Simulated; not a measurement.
# V_C-V_C (+2) in a 128-atom cell of C (Fd-3m)

How does the lattice of C (Fd-3m) respond to V_C-V_C at charge +2, and which states lie at the filling edge? The model is a cell of 128 host atoms with 2 C taken out.

Main program and level: unnamed code; plane-wave PAW DFT, PBEsol; relaxation and single points of a defect supercell at fixed charge in a uniform background.

### 1. The structure

The cell holds 126 atoms: 126 C. Cell: a = 10.052 Å, b = 10.052 Å, c = 10.052 Å, α = 60.0°, β = 60.0°, γ = 60.0°. It derives from C (space group Fd-3m). Nearest the centre at fractional (0.406, 0.531, 0.531): C54 at 1.94 Å, C53 at 1.94 Å, C84 at 1.94 Å, C83 at 1.94 Å, C77 at 1.94 Å, C60 at 1.94 Å, C76 at 2.63 Å, C55 at 2.63 Å. The cell carries charge +2.

Screening for the image-charge correction: ε∞ = 5.87, ε0 = 5.87, from a response run on this crystal (DFPT, PBEsol) at that run's own cell.

The cell's shortest repeat is 10.1 Å.

### 2. Geometry, PBEsol

Each atom starts 0.05 Å or so off its site in a random direction: a symmetric start keeps its symmetry, and would miss off-centre moves and Jahn–Teller distortions. Forces are taken at one point at (¼, ¼, ¼). The cell holds 2 electrons fewer than the neutral one, with a uniform background that keeps it neutral on the whole.

File qp2.relax/input.yaml:

```yaml
crystal:
  lattice:
    - [0.0, 1.77688093, 1.77688093]
    - [1.77688093, 0.0, 1.77688093]
    - [1.77688093, 1.77688093, 0.0]
  atoms:
    - { symbol: C, position: [0.0, 0.0, 0.0] }
    - { symbol: C, position: [0.25, 0.25, 0.25] }
  supercell: [4, 4, 4]
  defects: [{ vacancy: 84 }, { vacancy: 53 }]
total_charge: 2
basis:
  ecutwfc: 420
  xc_grid: 2
hamiltonian:
  xc: pbesol
  pseudopotentials: { kind: paw, paw: { folder: soft_1 }, xc_functional: pbe }
kpoints:
  mp_grid: { grid: [1, 1, 1], shift: [0.25, 0.25, 0.25] }
scf:
  occupations: { method: fixed }
  max_iter: 60
output:
  forces: true
  charged_corrections:
    epsilon: 5.87
    static_epsilon: 5.87
    defect_position: [0.40625, 0.53125, 0.53125]
relax:
  f_tol: 0.02
  max_steps: 80
  random_displacement: { amplitude: 0.05, seed: 47 }
checkpoint:
  write: "../qp2.relax.run"
  compress: false
  write_wavefunctions: true
  write_every: 100000
```

The run is started by

```bash
$ dft run input.yaml --threads 4 --pin off --max-ram 15073MiB --backend cpu --events-out ev --progress --plain --runs-dir out
```

Numbers of over 12 decimals in the logs are rounded to 6 here.

Log:

```text
[... repeated set-up lines and file paths are left out, and long positions are rounded to six places ...]
Engine: dft, aarch64-unknown-linux-gnu
Pseudopotentials: kind: paw
Pseudopotential: C, paw, valence charge 4, recommended cutoff 420 eV (normal), soft_1/C.paw
Functional definition: PBEsol
  exchange = pbesol_x
  correlation = pbesol_c
Crystal: 126 atoms, lattice volume = 718.100 Å³
Basis set: ecut = 420 eV, 14163 PW (Γ), exchange–correlation on 144×144×144 points (8 copies of the dense FFT grid, shifted against one another)
Bands: 377, of which v1, the nominal top of the filled ones, is band 251 counted from 1 (250 counted from 0)
Symmetry: 1 space group operations
k-points: 1
Non-local potential: C, projectors of the file, l = 0: 2, l = 1: 2, l = 2: 1
PAW form: soft (Blöchl's): semilocal exchange-correlation on the pseudo side does not see the compensation charge
PAW frozen core: C, regenerated for the run's functional, and the local potential with it (the file was generated under x = pbe(κ = 0.804, μ = 0.219515), c = pbe(β = 0.066725))
PAW one-centre angular grid: C, 110 points (default); XC on 64 Gauss nodes
Initial density: superposition of atomic densities (chi_scale 0.1, normalization cell)
Initial wavefunctions: pseudopotential atomic-orbital guess
Functional: x = pbesol(κ = 0.804, μ = 0.123457), c = pbesol(β = 0.046)
SCF iter   1: F=—  HF=-31126.099780 eV  |F-HF|=—  |Δ(HF+E_count)|=         —  Δρ=1.41e-1  dr2=1.06e2  ethr=3.10e-3  ⟨swp⟩=5.0  Hψ=1276  notcnv=0  defer=124
preconditioner: auto → Resta (q_TF=auto, 2.570 Å⁻¹)  ε∞=4.3  [insulator: Δε(μ)=2.035 eV  Ē_g=17.020 eV  n_scr=180 (ndim 8)  ℏωp=31.0 eV  f_vac=0.000  ε∞_Penn≈4.3]
SCF iter   2: F=—  HF=-31097.703768 eV  |F-HF|=—  |Δ(HF+E_count)|=    2.84e1  Δρ=7.51e-2  dr2=2.93e1  ethr=3.10e-3  ⟨swp⟩=3.0  Hψ=642  notcnv=0  defer=124
SCF iter   3: F=—  HF=-31086.673898 eV  |F-HF|=—  |Δ(HF+E_count)|=    1.10e1  Δρ=1.16e-2  dr2=1.16e0  ethr=3.10e-3  ⟨swp⟩=2.0  Hψ=510  notcnv=0  defer=122
SCF iter   4: F=—  HF=-31086.560242 eV  |F-HF|=—  |Δ(HF+E_count)|=   1.14e-1  Δρ=4.26e-3  dr2=1.34e-1  ethr=2.32e-4  ⟨swp⟩=4.0  Hψ=626  notcnv=0  defer=124
SCF iter   5: F=—  HF=-31086.586916 eV  |F-HF|=—  |Δ(HF+E_count)|=   2.67e-2  Δρ=1.47e-3  dr2=2.56e-2  ethr=2.67e-5  ⟨swp⟩=3.0  Hψ=398  notcnv=0  defer=124
SCF iter   6: F=—  HF=-31086.585957 eV  |F-HF|=—  |Δ(HF+E_count)|=   9.59e-4  Δρ=5.78e-4  dr2=5.33e-3  ethr=5.10e-6  ⟨swp⟩=3.0  Hψ=455  notcnv=0  defer=124
SCF iter   7: F=—  HF=-31086.584714 eV  |F-HF|=—  |Δ(HF+E_count)|=   1.24e-3  Δρ=1.82e-4  dr2=3.53e-4  ethr=1.06e-6  ⟨swp⟩=2.0  Hψ=378  notcnv=0  defer=124
SCF iter   8: F=—  HF=-31086.584689 eV  |F-HF|=—  |Δ(HF+E_count)|=   2.48e-5  Δρ=4.54e-5  dr2=2.37e-5  ethr=7.03e-8  ⟨swp⟩=2.0  Hψ=366  notcnv=0  defer=124
SCF iter   9: F=-31086.584690 eV  HF=-31086.584690 eV  |F-HF|=7.98e-7  |Δ(HF+E_count)|=   1.19e-6  Δρ=1.15e-5  dr2=1.31e-6  ethr=1.99e-9  ⟨swp⟩=4.0  Hψ=909  notcnv=0
SCF 1 converged in 9 iterations: F = -31086.584690 eV  dr2 = 1.31e-6
  greatest PAW one-centre occupation: 0.654 electrons in one spin orbital (limit 2), on the C atom at site 82 (counted from 0), in its partial waves of l = 0
relax step   1: F+E_penalty+E_count = -31086.58468952 eV  Δ(F+E_penalty+E_count) = +0.000e0 eV  max|allowed force component| = 3.692e0 eV/Å  Δτ_max = 0.0000 Å  (9 SCF iters, dr2 threshold 1.00e-5 eV, accepted)
[... the SCF cycles and remarks between the steps are left out from here to the last step ...]
relax step   2: F+E_penalty+E_count = -31093.64735027 eV  Δ(F+E_penalty+E_count) = -7.063e0 eV  max|allowed force component| = 2.088e0 eV/Å  Δτ_max = 0.1049 Å  (6 SCF iters, dr2 threshold 1.00e-4 eV, accepted)
relax step   3: F+E_penalty+E_count = -31095.52405497 eV  Δ(F+E_penalty+E_count) = -1.877e0 eV  max|allowed force component| = 2.292e-1 eV/Å  Δτ_max = 0.0639 Å  (6 SCF iters, dr2 threshold 1.00e-4 eV, accepted)
relax step   4: F+E_penalty+E_count = -31095.53442626 eV  Δ(F+E_penalty+E_count) = -1.037e-2 eV  max|allowed force component| = 3.901e-1 eV/Å  Δτ_max = 0.0233 Å  (6 SCF iters, dr2 threshold 3.28e-6 eV, accepted)
relax step   5: F+E_penalty+E_count = -31095.54785073 eV  Δ(F+E_penalty+E_count) = -1.342e-2 eV  max|allowed force component| = 2.107e-2 eV/Å  Δτ_max = 0.0126 Å  (4 SCF iters, dr2 threshold 9.51e-6 eV, accepted)
SCF iter   1: F=—  HF=-31095.548694 eV  |F-HF|=—  |Δ(HF+E_count)|=         —  Δρ=1.45e-4  dr2=1.35e-4  ethr=3.33e-7  ⟨swp⟩=4.0  Hψ=653  notcnv=0  defer=124
SCF iter   2: F=—  HF=-31095.548657 eV  |F-HF|=—  |Δ(HF+E_count)|=   3.69e-5  Δρ=6.44e-5  dr2=1.76e-5  ethr=2.69e-8  ⟨swp⟩=2.0  Hψ=426  notcnv=0  defer=124
SCF iter   3: F=—  HF=-31095.547973 eV  |F-HF|=—  |Δ(HF+E_count)|=   6.84e-4  Δρ=2.33e-5  dr2=3.13e-6  ethr=3.50e-9  ⟨swp⟩=2.0  Hψ=388  notcnv=0  defer=122
SCF iter   4: F=—  HF=-31095.547973 eV  |F-HF|=—  |Δ(HF+E_count)|=   6.42e-7  Δρ=5.56e-6  dr2=2.34e-7  ethr=6.23e-10  ⟨swp⟩=2.0  Hψ=453  notcnv=0  defer=122
SCF iter   5: F=-31095.547973 eV  HF=-31095.547973 eV  |F-HF|=1.48e-8  |Δ(HF+E_count)|=   2.28e-8  Δρ=1.61e-6  dr2=2.95e-8  ethr=1.99e-11  ⟨swp⟩=4.0  Hψ=927  notcnv=0
SCF 6 converged in 5 iterations: F = -31095.547973 eV  dr2 = 2.95e-8
relax step   6: F+E_penalty+E_count = -31095.54797265 eV  Δ(F+E_penalty+E_count) = -1.219e-4 eV  max|allowed force component| = 8.662e-3 eV/Å  Δτ_max = 0.0008 Å  (5 SCF iters, accepted)
NSCF: frozen V_eff on 1 k-points
the band table was solved once a step of the walk had ended and its energy, with any forces and stress, was formed, with the checks that follow a solve (1887 applications of the Hamiltonian). They found nothing against the state; [...]
SCF converged after 5 iterations
Free energy (F): -31095.547973 eV
Harris-Foulkes:  -31095.547973 eV  (|F-HF|=1.48e-8)
Internal energy: -31095.547973 eV  (E = F + TS)
E sigma→0 (E₀):  -31095.547973 eV
Fermi energy:    12.887119 eV
--- Per-component energies (eV) ---
  E_band       = 2087.548853
  E_kinetic    = 11268.042990
  E_local      = -7523.932202  (includes V_loc(G=0)·N_el)
  E_nonlocal   = 2891.445469
  E_hartree    = 1897.915694
  E_xc         = -5945.844903
  E_vxc        = -7363.999206  (∫ρ·V_xc dr)
  E_paw        = -12102.257255  (= ΣΔE_a)
  E_vpaw       = -979.838692  (= ΣTr[D̂ρ^β])
  E_aug_tail   = 0.002533  (compensation charges beyond the density's cutoff)
  E_ewald      = -21583.578960
  E_core_change = 2.658661  (= ΣΔE_core)
  E_smearing   = -0.000000  (= −TS)
  E_closure    = 0.000000  (closes the sum)
  E_deformation_potential = 42.935032  (in the stress; not in F)
  Σ components = -31095.547973   (vs F -31095.547973, Δ=0.00e0)
--- Forces (eV/Å), atoms counted from 1 ---
  atom   1  C      0.00183523     0.00001542    -0.00121346
  atom   2  C     -0.00007606    -0.00235617    -0.00121075
  [... 50 atoms left out ...]
  atom  53  C      0.00329819     0.00196349    -0.00031825
  atom  54  C     -0.00140768     0.00039366    -0.00376149
  [... 5 atoms left out ...]
  atom  60  C     -0.00077666    -0.00190933     0.00197244
  [... 16 atoms left out ...]
  atom  77  C     -0.00117920     0.00520665    -0.00866149
  atom  78  C      0.00066016    -0.00429965     0.00618513
  [... 4 atoms left out ...]
  atom  83  C      0.00188422     0.00071980     0.00100359
  atom  84  C     -0.00293363    -0.00159917     0.00008411
  atom  85  C      0.00062674     0.00131854    -0.00024790
  [... 3 atoms left out ...]
  atom  89  C      0.00179133     0.00032314     0.00167318
  [... 1 atom left out ...]
  atom  91  C      0.00252482     0.00128714     0.00398840
  [... 35 atoms left out ...]
  max |Σ_I F_I| component: 3.06e-5 eV/Å
--- Charged-cell corrections in eV (Makov–Payne, q = +2.000 e, ε = 5.870) ---
  F (periodic)     = -31095.547973  (uncorrected; the corrections below are reported, never added to it)
  E_corr1          = +1.582420  (monopole, q²α_M/2εL)
  F Makov-Payne    = -31093.965553  (F + E_corr1; no measured alignment; for a localised charge, not one spread in a band: unchecked)
  no potential alignment in this run, which stands beside a crystal: run the host's input off dft write-host-input, and read the two finished runs by dft place-levels (neither reads a slab, a wire or a sheet, whose cell leaves a vacuum)
--- Band table (eV) ---
  k-point 0: bands = ["-8.2653", "-7.4150", "-6.8895", "-6.8417", [... 369 left out ...] "24.0509", "24.0514", "24.0681", "24.1302"]
--- Relaxed structure (6 steps of the walk, 6 accepted, 0 SCFs on fresh bases) ---
  F+E_penalty+E_count = -31095.54797265 eV   max|allowed force component| = 8.662e-3 eV/Å
  atoms:
    - { symbol: C, position: [0.000750, -0.000433, -0.000354] }
    - { symbol: C, position: [0.063351, 0.062096, 0.062182] }
    [... 50 atoms left out ...]
    - { symbol: C, position: [0.243469, 0.496036, 0.496101] }
    - { symbol: C, position: [0.243413, 0.496282, 0.763433] }
    [... 5 atoms left out ...]
    - { symbol: C, position: [0.243403, 0.763349, 0.496363] }
    [... 16 atoms left out ...]
    - { symbol: C, position: [0.570800, 0.298390, 0.565464] }
    - { symbol: C, position: [0.500843, 0.254037, 0.746364] }
    [... 4 atoms left out ...]
    - { symbol: C, position: [0.570807, 0.565415, 0.298389] }
    - { symbol: C, position: [0.570744, 0.565645, 0.565754] }
    - { symbol: C, position: [0.500786, 0.498638, 0.746718] }
    [... 3 atoms left out ...]
    - { symbol: C, position: [0.500841, 0.746264, 0.254128] }
    [... 1 atom left out ...]
    - { symbol: C, position: [0.500782, 0.746612, 0.498726] }
    [... 35 atoms left out ...]
```

Run time: 76 s. Hardware: 4 threads of Arm Neoverse V2, shared host; peak memory 1.8 GiB; 4.7 min of CPU time.

Step by step:

```
step  energy less that of the first step (eV)  largest force component (eV/Å)
   1                                   0.0000                          3.6923
   2                                  -7.0627                          2.0884
   3                                  -8.9394                          0.2292
   4                                  -8.9497                          0.3901
   5                                  -8.9632                          0.0211
   6                                  -8.9633                          0.0087
```

The atoms that moved most (Å, from the sites as typed, ahead of the random displacement, the mean shift of all atoms taken out):

```
atom      dx      dy      dz  length
 C84   0.051   0.078   0.078   0.121
 C53  -0.051  -0.078  -0.078   0.121
 C83  -0.074  -0.045   0.077   0.116
 C54   0.074   0.045  -0.076   0.116
 C60   0.074  -0.076   0.045   0.116
 C77  -0.074   0.076  -0.044   0.115
 C59  -0.008   0.024  -0.032   0.040
 C89   0.008   0.032  -0.024   0.040
```

The largest force component ends at 0.0087 eV/Å, within the tolerance of 0.02 eV/Å. The energy fell by 8.96 eV, counted from the randomly displaced start.

The atoms nearest to the centre after the run:

```
atom  distance (Å)
 C60         2.045
 C54         2.046
 C53         2.052
 C77         2.055
 C83         2.055
 C84         2.059
 C59         2.588
 C48         2.589
 C61         2.591
 C55         2.591
 C89         2.592
 C78         2.593
 C52         2.593
 C46         2.594
 C91         2.595
 C85         2.596
```

### 3. Single point

Defect states can disperse in a cell of this size, so the energy is taken again at a 2×2×2 shifted mesh, on the relaxed structure. This run also reports how far each state near the gap is spread.

The sampling is now a 2×2×2 shifted mesh.

File qp2.point/input.yaml:

```yaml
crystal:
  checkpoint: "../qp2.relax.run"
  host: checkpoint
total_charge: 2
basis:
  ecutwfc: 420
  xc_grid: 2
hamiltonian:
  xc: pbesol
  pseudopotentials: { kind: paw, paw: { folder: soft_1 }, xc_functional: pbe }
kpoints:
  mp_grid: { grid: [2, 2, 2], shift: [0.5, 0.5, 0.5] }
scf:
  occupations: { method: fermi_dirac, width: 0.01 }
  max_iter: 60
output:
  forces: true
  eigenvalues: true
  charged_corrections:
    epsilon: 5.87
    static_epsilon: 5.87
    defect_position: [0.40625, 0.53125, 0.53125]
  eigenstates: { localisation: true }
  populations: true
checkpoint:
  read: "../qp2.relax.run"
  write: "../qp2.point.run"
  compress: false
  write_wavefunctions: false
  write_every: 100000
```

Log:

```text
[...]
crystal.checkpoint: the structure is that of <dir>, a `relax` run, at its step 6: its result, under pbesol at a charge of 2 e; 126 atoms read, 0 with a starting moment; crystal.structure_sha256 for this input is
[...]
Crystal: 126 atoms, lattice volume = 718.100 Å³
Basis set: ecut = 420 eV, 14163 PW (Γ), exchange–correlation on 144×144×144 points (8 copies of the dense FFT grid, shifted against one another)
Bands: 377, of which v1, the nominal top of the filled ones, is band 251 counted from 1 (250 counted from 0)
[... 1 set-up line as in the run before ...]
[...]
k-points: 4 of 8 (time reversal used)
[...]
iter 1 solved again at ethr=9.46e-6 eV; its pass at ethr=3.10e-3 eV (dr2=4.75e-2 eV) is discarded
[...]
SCF iter   6: F=-31098.973784 eV  HF=-31098.973784 eV  |F-HF|=2.18e-11  |Δ(HF+E_count)|=   3.22e-8  Δρ=9.90e-7  dr2=1.10e-8  ethr=1.99e-11  ⟨swp⟩=13.2  Hψ=7887  notcnv=0
SCF 1 converged in 6 iterations: F = -31098.973784 eV  dr2 = 1.10e-8
[...]
SCF converged after 6 iterations
Free energy (F): -31098.973784 eV
[...]
Internal energy: -31098.973784 eV  (E = F + TS)
E sigma→0 (E₀):  -31098.973784 eV
Fermi energy:    13.315100 eV
[...]
--- Forces (eV/Å), atoms counted from 1 ---
  atom   1  C      0.03331631     0.04307394     0.04187477
  atom   2  C     -0.04104909    -0.04025035    -0.03912926
  [... 45 atoms left out ...]
  atom  48  C      0.01697479     0.10588238    -0.12371371
  [... 4 atoms left out ...]
  atom  53  C      0.21119046     0.05557127     0.05335301
  atom  54  C      0.02853150    -0.11945372     0.08724117
  atom  55  C      0.05080501    -0.03551557     0.03230971
  [... 3 atoms left out ...]
  atom  59  C      0.01798786    -0.12333493     0.10712155
  atom  60  C      0.02902934     0.08928882    -0.11801945
  atom  61  C      0.04803590     0.03167984    -0.03730130
  [... 15 atoms left out ...]
  atom  77  C     -0.03076190    -0.08595438     0.11139269
  [... 5 atoms left out ...]
  atom  83  C     -0.02822629     0.12055501    -0.09005316
  atom  84  C     -0.21083681    -0.05517145    -0.05358224
  [... 42 atoms left out ...]
  max |Σ_I F_I| component: 1.86e-6 eV/Å
--- Charged-cell corrections in eV (Makov–Payne, q = +2.000 e, ε = 5.870) ---
[...]
E_corr1          = +1.582420  (monopole, q²α_M/2εL)
[...]
--- Band table (eV) ---
[...]
[... further k-points left out ...]
--- Löwdin populations: 126 sites ---
  site symbol       q [e]
     0      C      3.9756
     1      C      3.9759
  [... 45 atoms left out ...]
    47      C      3.9667
  [... 4 atoms left out ...]
    52      C      3.9428
    53      C      3.9443
    54      C      3.9663
  [... 3 atoms left out ...]
    58      C      3.9667
    59      C      3.9444
    60      C      3.9663
  [... 15 atoms left out ...]
    76      C      3.9446
  [... 5 atoms left out ...]
    82      C      3.9441
    83      C      3.9427
  [... 42 atoms left out ...]
  spilling = 0.003477 (of n_electrons = 502.000000)
```

It took 99 s on 4 threads; peak memory 4.9 GiB.

In the SCF lines HF is the Harris–Foulkes energy and dr2 the Hartree energy of the density residual, in eV; the loop may stop once dr2 is under the threshold and the program's other checks hold. Hψ counts applications of the Hamiltonian.

Under PBEsol at a 2×2×2 shifted mesh the largest force component on this structure is 0.21 eV/Å, so it isn't at rest in these settings.

From eigenstates.tsv, first k-point; energies on the run's zero. The participation number counts the atoms that a state is spread over, of 126; bands count from 0.

```
spin  band  energy (eV)  occupation  participation  largest share on  share
both   245       11.777        2.00           85.5               C54   0.03
both   246       11.843        2.00          109.5                C2   0.02
both   247       12.081        2.00           58.2               C53   0.06
both   248       12.287        2.00           98.8               C54   0.03
both   249       12.682        2.00          102.7               C54   0.02
both   250       12.877        2.00          118.7               C53   0.01
both   251       13.909        0.00           11.8               C53   0.19
both   252       14.017        0.00           12.7               C60   0.14
both   253       14.555        0.00           11.9               C53   0.19
both   254       14.873        0.00           12.3               C54   0.14
both   255       17.840        0.00          105.4               C43   0.01
```

Under PBEsol at the first k-point of a 2×2×2 shifted mesh, the highest filled state is spread over 119 of 126 atoms, and the lowest empty one, 1.03 eV above it, is spread over 12 of 126 atoms.

Löwdin populations of the atoms near the centre, and their excess over far atoms of the same element, which can also hold differences between inequivalent host sites (the log counts sites from 0):

```
atom  distance from the centre (Å)  electrons  excess
 C60                          2.05      3.944  -0.029
 C54                          2.05      3.944  -0.030
 C53                          2.05      3.943  -0.031
 C77                          2.06      3.945  -0.029
 C83                          2.06      3.944  -0.030
 C84                          2.06      3.943  -0.031
 C59                          2.59      3.967  -0.007
 C48                          2.59      3.967  -0.007
```

From the caveats of place-levels on the PBEsol run of this state at a 2×2×2 shifted mesh, each cut to its opening words:

- charge +2: it parts from the run at its places by a charge that spreads by about 1.6 Å along one vector (1.4 Å or more is wide), by its potential at epsilon 5.87, taken [...]
- charge +2: a band-filling correction moves a carrier to the host's band edge, which changes its energy by -0.274 eV

### 4. What came out

| Property | Result |
| --- | --- |
| charge | +2 |
| total moment | none, the run has no spin polarisation |
| energy gained in the first finished relaxation of this state as set up | 8.96 eV, from the randomly displaced start |
| largest displacement from the ideal sites | 0.12 Å |
| atoms nearest to the centre | C 2.05, C 2.05, C 2.05, C 2.06, C 2.06, C 2.06 Å |
| highest filled state at the first k-point | spread over 119 of 126 atoms |
| lowest empty state at the first k-point | 1.03 eV above it, spread over 12 of 126 atoms |

**Reading.** At charge +2 the cell relaxes by 8.96 eV from its start (a figure that depends in part on that start) in its first finished relaxation; after the last one (PBEsol) atoms stand up to 0.12 Å from the ideal sites; at the first k-point the highest filled state is spread over 119 of 126 atoms and the lowest empty one lies 1.03 eV above it. place-levels (PBEsol) holds charge +2 at 0 μB (lowest) and 2 μB (0.96 eV over the lowest), and puts (+2/+1) at 0.00 eV (with band filling) above the valence top, with a gap of 4.02 eV. The energy fell by 8.963 eV from the randomly displaced start; against the sites as typed, C84 ends farthest off, by 0.12 Å, once the mean shift is taken out. Against a neutral run at the same places, place-levels reads the difference in charge as wide (1.64 Å where it is widest against the cell, wide from 1.42 Å); the carrier so read can be that of either run. Under PBEsol at a 2×2×2 shifted mesh, the place-levels run that reads this state adds a band-filling term of -0.27 eV, which it does where it finds carriers beyond a band edge of the host. Keep in mind: PBEsol makes the gap too small and tends to spread out bound carriers; force components of up to 0.21 eV/Å remain in a run at the final settings.

[Logs are printed without paths, hosts, clocks, repeated set-up lines and the standing remarks that a program may print on its own settings, such as how far it seeks lower states.]

[Hosts, paths, dates, database ids (printed as entryN), source tags and the programs' standing remarks are cut or masked in the printed files.]

[A defect's name tells the site on which it was built; relaxed atoms can leave that site.]

[For some hosts the program warned that the k-mesh of the response run may be too coarse for force constants and the static dielectric constant; such warnings are not shown here.]
